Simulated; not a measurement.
**TlCl (Fm-3m): converging a phonon calculation**

How do the frequencies of TlCl (Fm-3m) move with q mesh, k mesh and cutoff?

Method: DFT LDA, scalar-relativistic, plane waves, PAW; PAW set soft_1.

### Step 1. The structure

The structure is cubic, space group Fm-3m (No. 225). The conventional cell has a = 6.197 Å, b = 6.197 Å, c = 6.197 Å, α = 90.00°, β = 90.00°, γ = 90.00°. Tl has 6 Cl at 3.10 Å nearest. Nearest to Cl lie 6 Tl at 3.10 Å. Farther neighbours and most contacts between anions are not listed.

### Step 2. Tight relaxation

Phonons need a cell at rest on their own settings, so the relaxation is repeated with tight tolerances on forces and stress on the k mesh and occupations of the first response run.

Input file input.yaml:

```yaml
crystal:
  lattice:
    - [0.0, 3.0983648508, 3.0983648508]
    - [3.0983648508, 0.0, 3.0983648508]
    - [3.0983648508, 3.0983648508, 0.0]
  atoms:
    - { symbol: Tl, position: [0.0, 0.0, 0.0] }
    - { symbol: Cl, position: [0.5, 0.5, 0.5] }
kpoints:
  mp_grid: { grid: [8, 8, 8] }
hamiltonian:
  xc: lda
  pseudopotentials: { kind: paw, paw: { folder: soft_1 }, xc_functional: pbe }
scf:
  occupations: { method: fixed }
output:
  forces: true
  stress: true
  eigenvalues: true
relax:
  adjacent_minimum: "off"
  f_tol: 0.001
  max_steps: 60
  cell: { stress_tol: 0.01 }
```

On the command line:

```bash
> dft run input.yaml --threads 4 --pin off --max-ram 10240MiB --backend cpu --events-out ev --progress --plain --runs-dir out
```

Numbers of over 12 decimals in the logs are rounded to 6 here.

What it wrote:

```text
Engine: dft, x86_64-unknown-linux-gnu
Pseudopotentials: kind: paw
Pseudopotential: Tl, paw, valence charge 13, recommended cutoff 420 eV (normal), soft_1/Tl.paw
Pseudopotential: Cl, paw, valence charge 7, recommended cutoff 420 eV (normal), soft_1/Cl.paw
Functional definition: SPW92
  exchange = slater_x
  correlation = pw_c
Crystal: 2 atoms, lattice volume = 59.488 Å³
[...]
--- Relaxed structure (1 steps of the walk, 1 accepted, 1 SCFs on fresh bases) ---
  F+E_penalty+E_count = -12194.01386578 eV   max|allowed force component| = 7.133e-30 eV/Å   (the final SCF, on the basis selected at the relaxed cell)
  cell:  # Å, volume = 59.4878 Å³
    - [0.0, 3.0983648508, 3.0983648508]
    - [3.0983648508, 0.0, 3.0983648508]
    - [3.0983648508, 3.0983648508, 0.0]
  atoms:
    - { symbol: Tl, position: [0.0, 0.0, 0.0] }
    - { symbol: Cl, position: [0.5, 0.5, 0.5] }
[key lines of the parts left out:]
SCF converged after 5 iterations
Free energy (F): -12194.013866 eV
Fermi energy:    5.002451 eV
P = ⅓ Tr σ = 0.0003 GPa (0.003 kbar)
```

Wall time 0.92 s (4 threads of Intel Xeon Platinum 8488C (Sapphire Rapids), shared host); peak memory 0.45 GiB; 2.7 s of CPU time.

Little changed from the start: no atom moved by 0.005 Å and no cell edge by 0.1 %.

This step gave:

* pressure: 3.03e-4 GPa
* gap on the k-mesh: 1.734 eV
* volume per atom: 29.74 Å³
* direct gap on mesh: 1.734 eV

The forces vanish by symmetry and the pressure is 0.000 GPa, within the tolerances set. The cell now holds 29.74 Å³/atom.

### Step 3. Response at finite wavevector

Stability and thermal properties need the whole zone. Linear response on a 4×4×4 q mesh gives force constants as far as a supercell of that size would, and the tensors from the zone-centre run are typed in so that the long-range dipole term is interpolated apart.

input.yaml, the sections that differ from step 2:

```yaml
output:
  eigenvalues: true
phonons:
  method: dfpt
  qmesh: [4, 4, 4]
  temperatures: { t_max: 1000, t_step: 50 }
  qpath:
    path:
      - [[0.0, 0.0, 0.0], [0.5, 0.0, 0.5], [0.625, 0.25, 0.625]]
      - [[0.375, 0.375, 0.75], [0.0, 0.0, 0.0], [0.5, 0.5, 0.5], [0.5, 0.25, 0.75], [0.5, 0.0, 0.5]]
    npoints: 10
  non_analytic_term:
    high_frequency_dielectric_tensor: [[5.1566, 0.0, 0.0], [0.0, 5.1566, 0.0], [0.0, 0.0, 5.1566]]
    born_effective_charges:
      - { species: Tl, tensor: [[1.9265, 0.0, 0.0], [0.0, 1.9265, 0.0], [0.0, 0.0, 1.9265]] }
      - { species: Cl, tensor: [[-1.9265, 0.0, 0.0], [0.0, -1.9265, 0.0], [0.0, 0.0, -1.9265]] }
    source: "zone-centre run at this cell"
# crystal, kpoints, hamiltonian, scf: as in step 2
# relax: removed
```

What it wrote:

```text
[...]
Crystal: 2 atoms, lattice volume = 59.488 Å³
Basis set: ecut = 420 eV, 1211 PW (Γ), exchange–correlation on 60×60×60 points (8 copies of the dense FFT grid, shifted against one another)
Bands: 14, of which v1, the nominal top of the filled ones, is band 10 counted from 1 (9 counted from 0)
Symmetry: 48 space group operations
k-points: 29 of 512
[...]
SCF iter   1: F=—  HF=-12194.711205 eV  |F-HF|=—  |Δ(HF+E_count)|=         —  Δρ=4.17e-2  dr2=1.99e0  ethr=3.10e-3  ⟨swp⟩=4.6  Hψ=1994  notcnv=0  defer=40
[...]
SCF iter   9: F=-12194.013867 eV  HF=-12194.013867 eV  |F-HF|=1.82e-12  |Δ(HF+E_count)|=  1.64e-11  Δρ=2.08e-8  dr2=1.95e-13  ethr=1.00e-12  ⟨swp⟩=8.9  Hψ=2690  notcnv=0
SCF 1 converged in 9 iterations: F = -12194.013867 eV  dr2 = 1.95e-13
[...]
NSCF: frozen V_eff on 29 k-points
[...]
DFPT response loops at q = (0, 0, 0) (fractional): preconditioner auto → none (the input reference at scf.mixing.eps_inf says where Resta's filter doesn't serve); β = 0.50; Broyden in place of MSR1
[...]
SCF converged after 9 iterations
Free energy (F): -12194.013867 eV
[...]
Internal energy: -12194.013867 eV  (E = F + TS)
E sigma→0 (E₀):  -12194.013867 eV
Fermi energy:    5.002451 eV
[...]
--- Band table (eV; the first three rows and the last of 29) ---
  k-point 0: bands = [... 6 lower, 0.5413, 2.5497, 2.5497, 2.5497, 11.9912, 11.9912, 11.9912, 13.4208]
  k-point 1: bands = [... 6 lower, 0.2186, 2.5845, 2.5845, 2.9537, 10.5949, 11.3257, 11.3257, 13.3018]
  k-point 2: bands = [... 6 lower, -0.3260, 2.6724, 2.6724, 3.7424, 8.7947, 10.3184, 10.3184, 13.2508]
  k-point 28: bands = [... 6 lower, 0.1982, 1.4838, 1.4838, 3.8093, 9.0349, 9.7777, 9.7777, 14.5419]
--- Phonons (Γ-DFPT): 2 representative perturbations + reference (Σ response iterations 6) ---
  ASR residual: 1.917e-5 → 0.000e0 eV/Å²; symmetrization residual: 4.153e-6 eV/Å²
  ASR residual per site (eV/Å²): 1.92e-5 1.79e-5
  Γ frequencies (cm⁻¹): 0.00 0.00 0.00 89.51 89.51 89.51
--- Phonons (arbitrary-q DFPT): 8 irreducible q on the 4×4×4 mesh ---
  q = [0.0000, 0.0000, 0.0000] (star 1, of the zone-centre solve; hermiticity 9.33e-6, symmetrization 3.20e-11): -0.00 0.00 0.00 89.51 89.51 89.51
  q = [0.0000, 0.0000, 0.2500] (star 8, 2 solved perturbations on 288 of 512 k-point pairs; hermiticity 2.00e-6, symmetrization 9.53e-12): 29.87 29.87 48.07 111.82 111.82 167.36
[...]
q = [0.0000, 0.2500, 0.2500] (star 6, 4 solved perturbations in 528 linear systems a pass and spin channel, the states on 164 of 512 k-point pairs; hermiticity 2.76e-6, symmetrization 3.60e-13): 12.91 12.91 58.15 88.71 88.71 146.13
[...]
sum rule: each row above includes the acoustic sum rule's correction from the zone centre's row sums; it moved no ω² by more than (0.37 cm⁻¹)²
  mesh force constants: q→R imaginary residual 3.75e-18; ASR residual 1.917e-5 → 0.000e0 eV/Å²; symmetrization residual 1.776e-15 eV/Å²
  interpolated dispersion: 63 rows × 6 modes
  density of states and harmonic sums: on the 20×20×20 q-mesh, interpolated from the force constants of a 4×4×4 supercell (with the dipole–dipole term of supplied tensors)
  largest difference from the sums on the solved wave vectors: F 1.48e-2 eV, S 2.27e-5 and C_V 7.88e-6 eV/K
  zero-point energy: 0.028660 eV/cell   skipped modes (ω ≤ 0): 5, of them read as no rigid motion or as one in doubt: 2 (1.875e-3 modes/cell left out, lowest -13.51 cm⁻¹)   left out of the sums: 3.75e-4 of the cell's modes: C_V's classical limit lies that fraction below 3 k_B per atom; for a crystal, a wire or a layer, F and S can be off by more, and a phonons.interpolated_qmesh denser along its periods is the remedy for the sampling
```

It took 63 s on 4 threads; peak memory 1.2 GiB; 3.9 min of CPU time.

This step gave:

| Item | Value |
| --- | --- |
| sum-rule residual before enforcement | 1.92e-5 eV/Å² |
| lowest frequency on the path | -13.51 cm⁻¹ |
| point group | m-3m |
| highest frequency on the path or at a solved wavevector | 167.4 cm⁻¹ |
| highest optical mode at the zone centre (no LO-TO term) | 89.51 cm⁻¹ |
| lowest optical zone-centre mode | 89.51 cm⁻¹ |
| lowest mode on the q mesh (acoustic modes at Γ apart) | -13.51 cm⁻¹ |

Frequencies (cm⁻¹) solved at each irreducible wavevector; negative means imaginary. Frequencies by wavevector, by row:

| q in reciprocal lattice units | star | mode 1 | mode 2 | mode 3 | mode 4 | mode 5 | mode 6 |
| --- | --- | --- | --- | --- | --- | --- | --- |
| 0 0 0 | 1 | 0 | 0 | 0 | 89.5 | 89.5 | 89.5 |
| 0 0 0.25 | 8 | 29.9 | 29.9 | 48.1 | 111.8 | 111.8 | 167.4 |
| 0 0 -0.5 | 4 | 38.1 | 38.1 | 71.1 | 128.5 | 128.5 | 164.2 |
| 0 0.25 0.25 | 6 | 12.9 | 12.9 | 58.1 | 88.7 | 88.7 | 146.1 |
| 0 0.25 -0.5 | 24 | 34.1 | 39.9 | 52 | 106.3 | 107.9 | 134.9 |
| 0 0.25 -0.25 | 12 | 19.5 | 37.8 | 63.6 | 85.9 | 126.2 | 154.5 |
| 0 -0.5 -0.5 | 3 | -13.5 | 12.1 | 12.1 | 69.9 | 81.7 | 81.7 |
| 0.25 -0.5 -0.25 | 6 | 17.1 | 17.1 | 50.5 | 77.7 | 77.7 | 138.6 |

Interpolated from a 4×4×4 q mesh, with the LO-TO term (at Γ the limit along the path; where Γ stands inside the path, tables give the limit on arrival). The phonon branches at the labelled points (cm⁻¹):

| point | branch 1 | branch 2 | branch 3 | branch 4 | branch 5 | branch 6 |
| --- | --- | --- | --- | --- | --- | --- |
| Γ | 0 | 0 | 0 | 90 | 90 | 166 |
| halfway | 13 | 13 | 58 | 89 | 89 | 146 |
| X | -14 | 12 | 12 | 70 | 82 | 82 |
| halfway | 15 | 24 | 30 | 72 | 88 | 98 |
| U | 26 | 34 | 48 | 78 | 104 | 127 |
| jump to K | 26 | 34 | 48 | 78 | 104 | 127 |
| halfway | 18 | 35 | 57 | 92 | 121 | 161 |
| Γ | 0 | 0 | 0 | 90 | 90 | 166 |
| halfway | 30 | 30 | 48 | 112 | 112 | 167 |
| L | 38 | 38 | 71 | 128 | 128 | 164 |
| halfway | 37 | 39 | 59 | 108 | 114 | 150 |
| W | 17 | 17 | 50 | 78 | 78 | 139 |
| halfway | 16 | 18 | 40 | 74 | 83 | 115 |
| X | -14 | 12 | 12 | 70 | 82 | 82 |

The phonon branches as a text plot (rows in cm⁻¹):

```
    164 |****                   ********************
    156 |    **              ***                    **
    149 |      *            *                         **
    141 |                  *                            ****
    133 |       *
    126 |                 *  ***              *******       **
    118 |                *  *   *            *      **
    111 |        *      *  *     *          *         *
    103 |                **       **       *           *      *
     96 |  **          **        ****    **             *
     88 |**  *******  **     ****    ****               *      *
     81 |           ***   ***                            ********
     73 |           ******                      ***        ******
     66 |                    ***               *   ***
     58 |      ***         **   *            **       **
     51 |    **           *      *          *           ****
     43 |   *     **     *        **       *                **
     35 |               **********           ************     *
     28 |  *        *  *****      ***     ***
     20 |             ***   ******  *    **              ***** *
     13 | **************          ****  **                    ***
      5 | *                          *  *
     -2 |*                            **                       *
    -10 |            **                                         *
         Γ           X  U|K            Γ         L        W     X
```

Symmetry leaves 8 wavevectors to solve. The lowest mode among them, the acoustic zeros apart, lies at q = (0, -0.5, -0.5) and is imaginary, 13.5i cm⁻¹, so the energy falls along it.

### Step 4. Another q mesh, q mesh 2×2×2

The q mesh is changed to 2×2×2, to see how far the force constants must reach.

Edit input.yaml of step 3 so:

```diff
@@ -19,3 +19,3 @@
   method: dfpt
-  qmesh: [4, 4, 4]
+  qmesh: [2, 2, 2]
   temperatures: { t_max: 1000, t_step: 50 }
```

What it wrote:

```text
[...]
Crystal: 2 atoms, lattice volume = 59.488 Å³
Basis set: ecut = 420 eV, 1211 PW (Γ), exchange–correlation on 60×60×60 points (8 copies of the dense FFT grid, shifted against one another)
Bands: 14, of which v1, the nominal top of the filled ones, is band 10 counted from 1 (9 counted from 0)
Symmetry: 48 space group operations
k-points: 29 of 512
[...]
SCF iter   1: F=—  HF=-12194.711205 eV  |F-HF|=—  |Δ(HF+E_count)|=         —  Δρ=4.17e-2  dr2=1.99e0  ethr=3.10e-3  ⟨swp⟩=4.6  Hψ=1994  notcnv=0  defer=40
[...]
SCF iter   9: F=-12194.013867 eV  HF=-12194.013867 eV  |F-HF|=1.82e-12  |Δ(HF+E_count)|=  1.64e-11  Δρ=2.08e-8  dr2=1.95e-13  ethr=1.00e-12  ⟨swp⟩=8.9  Hψ=2690  notcnv=0
SCF 1 converged in 9 iterations: F = -12194.013867 eV  dr2 = 1.95e-13
[...]
SCF converged after 9 iterations
Free energy (F): -12194.013867 eV
[...]
Internal energy: -12194.013867 eV  (E = F + TS)
E sigma→0 (E₀):  -12194.013867 eV
Fermi energy:    5.002451 eV
[...]
--- Band table (eV; the first three rows and the last of 29) ---
  k-point 0: bands = [... 6 lower, 0.5413, 2.5497, 2.5497, 2.5497, 11.9912, 11.9912, 11.9912, 13.4208]
  k-point 1: bands = [... 6 lower, 0.2186, 2.5845, 2.5845, 2.9537, 10.5949, 11.3257, 11.3257, 13.3018]
  k-point 2: bands = [... 6 lower, -0.3260, 2.6724, 2.6724, 3.7424, 8.7947, 10.3184, 10.3184, 13.2508]
  k-point 28: bands = [... 6 lower, 0.1982, 1.4838, 1.4838, 3.8093, 9.0349, 9.7777, 9.7777, 14.5419]
[...]
ASR residual: 1.917e-5 → 0.000e0 eV/Å²; symmetrization residual: 4.153e-6 eV/Å²
  ASR residual per site (eV/Å²): 1.92e-5 1.79e-5
  Γ frequencies (cm⁻¹): 0.00 0.00 0.00 89.51 89.51 89.51
--- Phonons (arbitrary-q DFPT): 3 irreducible q on the 2×2×2 mesh ---
[...]
interpolated dispersion: 63 rows × 6 modes
[...]
```

Elapsed: 12 s, on 4 threads; peak memory 0.71 GiB; 41 s of CPU time.

Numbers from this step:

- highest frequency on the path or at a solved wavevector: 166.5 cm⁻¹

Frequencies (cm⁻¹) solved at each irreducible wavevector; negative means imaginary. Frequencies by wavevector, by row:

| q in reciprocal lattice units | star | mode 1 | mode 2 | mode 3 | mode 4 | mode 5 | mode 6 |
| --- | --- | --- | --- | --- | --- | --- | --- |
| 0 0 0 | 1 | 0 | 0 | 0 | 89.5 | 89.5 | 89.5 |
| 0 0 -0.5 | 4 | 38.1 | 38.1 | 71.1 | 128.5 | 128.5 | 164.2 |
| 0 -0.5 -0.5 | 3 | -13.5 | 12.1 | 12.1 | 69.9 | 81.7 | 81.7 |

Interpolated from a 2×2×2 q mesh, rough between the solved points, with the LO-TO term (at Γ the limit along the path; where Γ stands inside the path, tables give the limit on arrival). Phonon branches along the path, in cm⁻¹:

| point | branch 1 | branch 2 | branch 3 | branch 4 | branch 5 | branch 6 |
| --- | --- | --- | --- | --- | --- | --- |
| Γ | 0 | 0 | 0 | 90 | 90 | 166 |
| halfway | 29 | 29 | 52 | 107 | 107 | 136 |
| X | -14 | 12 | 12 | 70 | 82 | 82 |
| halfway | 20 | 21 | 30 | 76 | 86 | 89 |
| U | 29 | 35 | 48 | 92 | 95 | 107 |
| jump to K | 29 | 35 | 48 | 92 | 95 | 107 |
| halfway | 34 | 34 | 55 | 107 | 118 | 156 |
| Γ | 0 | 0 | 0 | 90 | 90 | 166 |
| halfway | 32 | 32 | 50 | 109 | 109 | 165 |
| L | 38 | 38 | 71 | 128 | 128 | 164 |
| halfway | 36 | 40 | 62 | 112 | 112 | 137 |
| W | 33 | 33 | 45 | 95 | 95 | 102 |
| halfway | 25 | 27 | 36 | 80 | 90 | 92 |
| X | -14 | 12 | 12 | 70 | 82 | 82 |

The phonon branches as a text plot (rows in cm⁻¹):

```
    163 |***                     *******************
    155 |   *                   *                   *
    148 |    **                *                     *
    140 |                    **                       *
    133 |      *            *
    125 |                                      ******  *
    118 |       *          * ****            **      *  *
    110 |      *          * ******          *         **
    103 |   *** *        * **    ***       *           *****
     95 |  *     *      ***       ****   **              *****
     88 |**       **   ***           ****                   * *
     80 |         ***** *                                    ****
     73 |           ****                        ****           **
     65 |                                     **    **
     58 |       **         ******            *        **
     50 |      *  **      *      *          *           *
     43 |    **          *                 *        **** *****
     35 |   *           ********* **      * *****************
     28 |  * *****  *  ****      ****      *                ***
     20 |  **     **  **            *    **                   **
     13 | *         ***              *  **                     **
      5 |                               *                      *
     -2 |*                            **
    -10 |            **                                         *
         Γ           X  U|K            Γ         L        W     X
```

The highest branch reaches 166 cm⁻¹ on this path, at Γ. A branch goes imaginary (drawn negative), down to -13.5 cm⁻¹ at X, so this structure is not a minimum of the harmonic energy.

### Step 5. Another q mesh, k-mesh 9×9×9, q mesh 3×3×3

The q mesh is changed to 3×3×3, to see how far the force constants must reach; the k mesh is 9×9×9, against 8×8×8 in the base run, so that the q mesh divides it.

Edit input.yaml of step 4 so:

```diff
@@ -9,3 +9,3 @@
 kpoints:
-  mp_grid: { grid: [8, 8, 8] }
+  mp_grid: { grid: [9, 9, 9] }
 hamiltonian:
@@ -19,3 +19,3 @@
   method: dfpt
-  qmesh: [2, 2, 2]
+  qmesh: [3, 3, 3]
   temperatures: { t_max: 1000, t_step: 50 }
```

What it wrote:

```text
[...]
Crystal: 2 atoms, lattice volume = 59.488 Å³
Basis set: ecut = 420 eV, 1211 PW (Γ), exchange–correlation on 60×60×60 points (8 copies of the dense FFT grid, shifted against one another)
Bands: 14, of which v1, the nominal top of the filled ones, is band 10 counted from 1 (9 counted from 0)
Symmetry: 48 space group operations
k-points: 35 of 729
[...]
k-point 34: bands = [... 6 lower, 0.0748, 1.5917, 1.6146, 3.7912, 8.8849, 9.8026, 9.8533, 14.0857]
[...]
ASR residual: 1.910e-5 → 0.000e0 eV/Å²; symmetrization residual: 6.878e-6 eV/Å²
  ASR residual per site (eV/Å²): 1.91e-5 1.61e-5
  Γ frequencies (cm⁻¹): 0.00 0.00 0.00 89.54 89.54 89.54
--- Phonons (arbitrary-q DFPT): 4 irreducible q on the 3×3×3 mesh ---
[...]
interpolated dispersion: 63 rows × 6 modes
[...]
[key lines of the parts left out:]
SCF converged after 9 iterations
Free energy (F): -12194.013913 eV
Fermi energy:    4.891100 eV
```

It took 49 s on 4 threads; peak memory 1.1 GiB.

Frequencies (cm⁻¹) solved at each irreducible wavevector; negative means imaginary. Frequencies by wavevector, by row:

| q in reciprocal lattice units | star | mode 1 | mode 2 | mode 3 | mode 4 | mode 5 | mode 6 |
| --- | --- | --- | --- | --- | --- | --- | --- |
| 0 0 0 | 1 | 0 | 0 | 0 | 89.5 | 89.5 | 89.5 |
| 0 0 0.3333 | 8 | 34.5 | 34.5 | 60.1 | 120.8 | 120.8 | 166.2 |
| 0 0.3333 0.3333 | 6 | 13.8 | 13.8 | 57.3 | 85.8 | 85.8 | 123 |
| 0 0.3333 -0.3333 | 12 | 19 | 37.4 | 56.8 | 78.6 | 116.3 | 139.6 |

[end of part 1 of 4]

[Logs are printed without paths, hosts, clocks, repeated set-up lines and the standing remarks that a program may print on its own settings, such as how far it seeks lower states.]

[Hosts, paths, dates, database ids (printed as entryN), source tags and the programs' standing remarks are cut or masked in the printed files.]
